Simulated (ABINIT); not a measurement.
# A GW run on Cu2O (Cuprite) in ABINIT, with inputs changed, part 2 of 2

A base run on Cu2O (Cuprite), then changed inputs.

ABINIT 10.8.3; LDA and many-body steps on it, plane waves. Known limits of the many-body steps: not at the basis limit; d shell near the gap, gap tends to lie low; coarse k mesh.

So far. Step 4 (Broadening of the poles): Against G0W0 in ABINIT (4×4×4 mesh, 91 bands, screening to 108.8 eV, Godby-Needs plasmon pole), the gap moves by +0.000 eV. Step 5 (No symmetry in the self-energy): Against G0W0 in ABINIT (4×4×4 mesh, 91 bands, screening to 108.8 eV, Godby-Needs plasmon pole), the gap moves by +0.000 eV.

The database entry behind the starting cell differs from later determinations by our own check (0.1 to 0.3 % short, probably kX units), so it need not match the best structure at ambient conditions.

In doubt: a PseudoDojo file used here is known to give poor structures and forces, which bears on pressures, cells, forces and phonons.

### 6. Fewer bands in the self-energy

Level of this step: G0W0 on LDA, plane waves, norm-conserving pseudopotentials (ABINIT).

Input file run.abi:

```
acell 3*1.0 Angstrom
rprim 
  4.260000000000 0.000000000000 0.000000000000
  0.000000000000 4.260000000000 0.000000000000
  0.000000000000 0.000000000000 4.260000000000
ntypat 2
znucl 29 8
natom 6
typat 1 1 1 1 2 2
xred 
  0.250000000000 0.250000000000 0.250000000000
  0.250000000000 0.750000000000 0.750000000000
  0.750000000000 0.750000000000 0.250000000000
  0.750000000000 0.250000000000 0.750000000000
  0.000000000000 0.000000000000 0.000000000000
  0.500000000000 0.500000000000 0.500000000000
pp_dirpath "pseudos"
pseudos "Cu.upf, O.upf"
ecut 38
ngkpt 4 4 4
nshiftk 1
shiftk 0 0 0
kptopt 1
chksymbreak 0
istwfk *1
occopt 1
irdwfk 1
optdriver 4
nband 54
gwcalctyp 0
ecutsigx 38
symsigma 1
nkptgw 1
kptgw 
  0.0000000000 0.0000000000 0.0000000000
bdgw 
  42 47
ecuteps 4
irdscr 1
ppmodel 1
indata_prefix "in"
outdata_prefix "out"
tmpdata_prefix "tmp"
```

Started as:

```console
$ OMP_NUM_THREADS=1 mpirun -n 8 abinit run.abi > log
```

Output:

```text
.Version 10.8.3 of ABINIT. v10.8.2 released Aug 2026.

 Symmetries : space group Pn -3 m (#224); Bravais cP (primitive cubic)
[... echo of the input left out ...]
== DATASET  1 ==================================================================
-   mpi_nproc: 8, omp_nthreads: 1 (-1 if OMP is not activated)

--- !DatasetInfo
iteration_state: {dtset: 1, }
dimensions: {natom: 6, nkpt: 10, mband: 54, nsppol: 1, nspinor: 1, nspden: 1, mpw: 5904, }
cutoff_energies: {ecut:  38.0, pawecutdg:  -1.0, }
electrons: {nelect:   8.80000000E+01, charge:   0.00000000E+00, occopt:   1.00000000E+00, tsmear:   1.00000000E-02, }

 SIGMA: Calculation of the GW corrections

 Based on a program developped by R.W. Godby, V. Olevano, G. Onida, and L. Reining.
 Incorporated in ABINIT by V. Olevano, G.-M. Rignanese, and M. Torrent.
.Using double precision arithmetic ; gwpc =  8

[... cell and pseudopotentials left out ...]
--------------------------------------------------------------------------------

 ==== K-mesh for the wavefunctions ====
 Number of points in the irreducible wedge :    10
[... list of points left out ...]
 Together with 48 symmetry operations and time-reversal symmetry
 yields    64 points in the full Brillouin Zone.

 ==== Q-mesh for screening function ====
 Number of points in the irreducible wedge :    10
[... list of points left out ...]
 Together with 48 symmetry operations and time-reversal symmetry
 yields    64 points in the full Brillouin Zone.

 vcoul_init : cutoff-mode = AUXILIARY_FUNCTION
 q-points for optical limit:   1
     1)      0.000010    0.000020    0.000030
 setmesh: FFT mesh size selected  =    48x   48x   48
          total number of points  =       110592

 Number of electrons calculated from density =   88.0000; Expected =   88.0000
[...]
number of k-points in BZ                           64
 number of q-points in BZ                           64
 number of frequencies for dSigma/dE                 9
 frequency step for dSigma/dE [eV]                0.25
 number of omega for Sigma on real axis              0
 max omega for Sigma on real axis  [eV]           0.00
 zcut for avoiding poles [eV]                     0.10

 EPSILON^-1 parameters (SCR file):
 dimension of the eps^-1 matrix on file            203
 dimension of the eps^-1 matrix used               203
 number of plane-waves for wavefunctions          5743
 number of bands                                    91
 number of q-points in IBZ                          10
 number of frequencies                               2
 number of real frequencies                          1
 number of imag frequencies                          1

 matrix elements of self-energy operator (all in [eV])

 Perturbative Calculation

--- !SelfEnergy_ee
iteration_state: {dtset: 1, }
kpoint     : [   0.000,    0.000,    0.000, ]
spin       : 1
KS_gap     :    0.508
QP_gap     :    1.280
Delta_QP_KS:    0.772
data: !SigmaeeData |
     Band     E0 <VxcDFT>   SigX SigC(E0)      Z dSigC/dE  Sig(E)    E-E0       E
       42   5.725 -29.288 -35.274   6.734   0.739  -0.353 -28.736   0.553   6.277
       43   5.725 -29.288 -35.274   6.734   0.739  -0.353 -28.736   0.553   6.277
       44   5.725 -29.288 -35.274   6.734   0.739  -0.353 -28.736   0.553   6.277
       45   6.232 -27.936 -25.506  -0.660   0.748  -0.336 -26.611   1.325   7.558
       46   6.919 -10.402  -6.506  -2.130   0.831  -0.203  -8.934   1.468   8.386
       47   6.919 -10.402  -6.506  -2.130   0.831  -0.203  -8.934   1.468   8.386

== END DATASET(S) ==============================================================
================================================================================

 -outvars: echo values of variables after computation  --------
           etotal      0.0000000000E+00
            nband          54
             nkpt          10
          spgroup         224
 [... the other variables as echoed above ...]

 Calculation completed.
```

Run time: 3.6 s. Hardware: 8 MPI ranks of Arm Neoverse V2, shared host; peak memory 1.9 GiB.

This step gave:

```yaml
g0w0_gap_on_the_points_computed: 1.281 eV
starting_gap_on_the_mesh: 0.5080 eV
k_of_the_valence_top: 0, 0, 0
k_of_the_conduction_bottom: 0, 0, 0
z_at_the_valence_top: 0.739
z_at_the_conduction_bottom: 0.748
least_direct_g0w0_gap_on_the_computed_points: 1.281 eV
```

### 7. Smaller part of the screening matrix

Changes to run.abi since step 6:

```diff
@@ -28,3 +28,3 @@
 optdriver 4
-nband 54
+nband 91
 gwcalctyp 0
@@ -37,3 +37,3 @@
   42 47
-ecuteps 4
+ecuteps 2
 irdscr 1
```

Output:

```text
.Version 10.8.3 of ABINIT. v10.8.2 released Aug 2026.

 Symmetries : space group Pn -3 m (#224); Bravais cP (primitive cubic)
[... echo of the input left out ...]
== DATASET  1 ==================================================================
-   mpi_nproc: 8, omp_nthreads: 1 (-1 if OMP is not activated)

--- !DatasetInfo
iteration_state: {dtset: 1, }
dimensions: {natom: 6, nkpt: 10, mband: 91, nsppol: 1, nspinor: 1, nspden: 1, mpw: 5904, }
cutoff_energies: {ecut:  38.0, pawecutdg:  -1.0, }
electrons: {nelect:   8.80000000E+01, charge:   0.00000000E+00, occopt:   1.00000000E+00, tsmear:   1.00000000E-02, }

 SIGMA: Calculation of the GW corrections

 Based on a program developped by R.W. Godby, V. Olevano, G. Onida, and L. Reining.
 Incorporated in ABINIT by V. Olevano, G.-M. Rignanese, and M. Torrent.
.Using double precision arithmetic ; gwpc =  8

[... cell and pseudopotentials left out ...]
--------------------------------------------------------------------------------

 ==== K-mesh for the wavefunctions ====
 Number of points in the irreducible wedge :    10
[... list of points left out ...]
 Together with 48 symmetry operations and time-reversal symmetry
 yields    64 points in the full Brillouin Zone.

 ==== Q-mesh for screening function ====
 Number of points in the irreducible wedge :    10
[... list of points left out ...]
 Together with 48 symmetry operations and time-reversal symmetry
 yields    64 points in the full Brillouin Zone.

 vcoul_init : cutoff-mode = AUXILIARY_FUNCTION
 q-points for optical limit:   1
     1)      0.000010    0.000020    0.000030
 setmesh: FFT mesh size selected  =    48x   48x   48
          total number of points  =       110592

 Number of electrons calculated from density =   88.0000; Expected =   88.0000
[...]
number of k-points in BZ                           64
 number of q-points in BZ                           64
 number of frequencies for dSigma/dE                 9
 frequency step for dSigma/dE [eV]                0.25
 number of omega for Sigma on real axis              0
 max omega for Sigma on real axis  [eV]           0.00
 zcut for avoiding poles [eV]                     0.10

 EPSILON^-1 parameters (SCR file):
 dimension of the eps^-1 matrix on file            203
 dimension of the eps^-1 matrix used                81
 number of plane-waves for wavefunctions          5743
 number of bands                                    91
 number of q-points in IBZ                          10
 number of frequencies                               2
 number of real frequencies                          1
 number of imag frequencies                          1

 matrix elements of self-energy operator (all in [eV])

 Perturbative Calculation

--- !SelfEnergy_ee
iteration_state: {dtset: 1, }
kpoint     : [   0.000,    0.000,    0.000, ]
spin       : 1
KS_gap     :    0.508
QP_gap     :    1.503
Delta_QP_KS:    0.995
data: !SigmaeeData |
     Band     E0 <VxcDFT>   SigX SigC(E0)      Z dSigC/dE  Sig(E)    E-E0       E
       42   5.725 -29.288 -35.274   5.624   0.753  -0.328 -29.561  -0.273   5.452
       43   5.725 -29.288 -35.274   5.624   0.753  -0.328 -29.561  -0.273   5.452
       44   5.725 -29.288 -35.274   5.624   0.753  -0.328 -29.561  -0.273   5.452
       45   6.232 -27.936 -25.506  -1.485   0.764  -0.310 -27.214   0.722   6.954
       46   6.919 -10.402  -6.506  -3.114   0.815  -0.227  -9.764   0.638   7.556
       47   6.919 -10.402  -6.506  -3.114   0.815  -0.227  -9.764   0.638   7.556

== END DATASET(S) ==============================================================
================================================================================

 -outvars: echo values of variables after computation  --------
           etotal      0.0000000000E+00
            nband          91
             nkpt          10
          spgroup         224
 [... the other variables as echoed above ...]

 Calculation completed.
```

Run time: 3.2 s. Hardware: 8 MPI ranks; peak memory 1.8 GiB; 25 s of CPU time.

This step gave:

| Item | Value |
| --- | --- |
| G0W0 gap on the points computed | 1.502 eV |
| starting gap on the mesh | 0.5080 eV |
| k of the valence top | 0, 0, 0 |
| k of the conduction bottom | 0, 0, 0 |
| Z at the valence top | 0.753 |
| Z at the conduction bottom | 0.764 |
| least direct G0W0 gap on the computed points | 1.502 eV |

### 8. A keyword of another program

Changes to run.abi since step 7:

```diff
@@ -37,5 +37,6 @@
   42 47
-ecuteps 2
+ecuteps 4
 irdscr 1
 ppmodel 1
+ENCUTGW 100
 indata_prefix "in"
```

Output:

```text
.Version 10.8.3 of ABINIT. v10.8.2 released Aug 2026.

 Symmetries : space group Pn -3 m (#224); Bravais cP (primitive cubic)
================================================================================
 Values of the parameters that define the memory need of the present run
     intxc =       0    ionmov =       0      iscf =       7    lmnmax =       6
     lnmax =       6     mgfft =      48  mpssoang =       3    mqgrid =    3001
     natom =       6  nloc_mem =       1    nspden =       1   nspinor =       1
    nsppol =       1      nsym =      48    n1xccc =    2501    ntypat =       2
    occopt =       1   xclevel =       1
-    mband =          91        mffmem =           1         mkmem =           2
       mpw =        5904          nfft =      110592          nkpt =          10
================================================================================
  Rough estimation (10% accuracy) of disk space for files :
================================================================================

--------------------------------------------------------------------------------
------------- Echo of variables that govern the present computation ------------
--------------------------------------------------------------------------------
 -outvars: echo values of preprocessed input variables --------
            acell      1.8897261259E+00  1.8897261259E+00  1.8897261259E+00 Bohr

             bdgw          42      47
      chksymbreak           0
             ecut      3.80000000E+01 Hartree
          ecuteps      4.00000000E+00 Hartree
         ecutsigx      3.80000000E+01 Hartree
          ecutwfn      3.80000000E+01 Hartree
-          fftalg         312
           irdscr           1
           irdwfk           1

              ixc       -1012
[...]
npwsigx        5743
           npwwfn        5743
             nsym          48
           ntypat           2
              occ      2.000000  2.000000  2.000000  2.000000  2.000000  2.000000
                       2.000000  2.000000  2.000000  2.000000  2.000000  2.000000
                       2.000000  2.000000  2.000000  2.000000  2.000000  2.000000
                       2.000000  2.000000  2.000000  2.000000  2.000000  2.000000
[...]
0.000000  0.000000  0.000000  0.000000  0.000000  0.000000
   [... 5 further rows ...]
                       0.000000  0.000000  0.000000  0.000000  0.000000  0.000000
                       0.000000
        optdriver           4
            rprim      4.2600000000E+00  0.0000000000E+00  0.0000000000E+00
[...]
spgroup         224

             xred      2.5000000000E-01  2.5000000000E-01  2.5000000000E-01
[...]
0.0000000000E+00  0.0000000000E+00  0.0000000000E+00
                       5.0000000000E-01  5.0000000000E-01  5.0000000000E-01
            znucl       29.00000    8.00000

================================================================================

 chkinp: Checking input parameters for consistency.

--- !ERROR
message: |
    Found token: `ENCUTGW` in the input file.
    This name is not one of the registered input variable names (see
    Action: check your input file. Perhaps you mistyped the input variable,
    or specified "img", although this was not permitted for this input variable.

--- !ERROR
message: |
    Found token: `ENCUTGW` in the input file.
    This name is not one of the registered input variable names (see
    Action: check your input file. Perhaps you mistyped the input variable,
    or specified "img", although this was not permitted for this input variable.

--- from the log ---
Found token: `ENCUTGW` in the input file.
    This name is not one of the registered input variable names (see
    Action: check your input file. Perhaps you mistyped the input variable,
    or specified "img", although this was not permitted for this input variable.
```

Wall time 0.67 s (8 MPI ranks); peak memory 0.05 GiB.

The run stopped with an error after 0.67 s.

The program's words: Found token: `ENCUTGW` in the input file. This name is not one of the registered input variable names (see Action: check your input file. Perhaps you mistyped the input variable, or specified "img", although this was not permitted for this input variable.

The fault put into this input: a keyword of another program.

### 9. The runs together

Times are wall times on 8 MPI ranks of Arm Neoverse V2, shared host, good to a factor of about two. A run's time includes the screening step that it read.

```
                                 run   mesh  bands  screening cutoff (eV)  DFT gap (eV)  gap on the mesh (eV)  direct (eV)  ε∞ used  time
                                base  4×4×4     91                  108.8         0.508                 1.353        1.353    11.39  43 s
             broadening of the poles  4×4×4     91                  108.8         0.508                 1.353        1.353    11.39  43 s
      no symmetry in the self-energy  4×4×4     91                  108.8         0.508                 1.353        1.353    11.39  53 s
      fewer bands in the self-energy  4×4×4     54                  108.8         0.508                 1.281        1.281    11.39  42 s
smaller part of the screening matrix  4×4×4     91                   54.4         0.508                 1.502        1.502    11.39  42 s
```

### 10. Outcome

| Property | Result |
| --- | --- |
| base | 1.353 eV |
| broadening of the poles | 1.353 eV |
| no symmetry in the self-energy | 1.353 eV |
| fewer bands in the self-energy | 1.281 eV |
| smaller part of the screening matrix | 1.502 eV |
| known limits | not at the basis limit; d shell near the gap, gap tends to lie low; coarse k mesh |

What this shows: Broadening of the poles: no change against base (keys changed: zcut). No symmetry in the self-energy: no change against base (keys changed: symsigma). Fewer bands in the self-energy: −0.072 eV against base (keys changed: nband). Smaller part of the screening matrix: +0.149 eV against base (keys changed: ecuteps). Bands and cutoff are finite, so the gap is not at the basis limit. The miss can reach some tenths of an eV and take either sign; the mesh is an error of its own. In the G0W0 runs levels were corrected at 1 k point alone, so a gap called «on the mesh» is the least over those, and an edge elsewhere would be missed. The 4×4×4 mesh is coarse for this cell, which bears on the long-range parts of exchange and screening. A d shell, filled or nearly so, lies near the gap. One-shot GW converges very slowly in bands there, not always from below, and on a semilocal start the gap tends to come out low; starts rich in exact exchange can overshoot instead.

[Paths, hosts, dates, memory and timing lines, banners, echoed tables and standing remarks are left out of the program output.]

[Logs are printed without paths, hosts, clocks, repeated set-up lines and the standing remarks that a program may print on its own settings, such as how far it seeks lower states.]

[Runs of the session that timed out or met a known fault of the program may be left out.]

[Hosts, paths, dates, database ids (printed as entryN), source tags and the programs' standing remarks are cut or masked in the printed files.]

[G0W0 gaps are taken among the corrected bands and points alone; a level outside them can change the order at an edge.]

[Where the unnamed code stands beside ABINIT at settings called matched, ABINIT's density can come from a denser mesh and the files from another edition; pairs whose starting gaps differed by over 0.03 eV were left out, so agreement reads better than it is.]
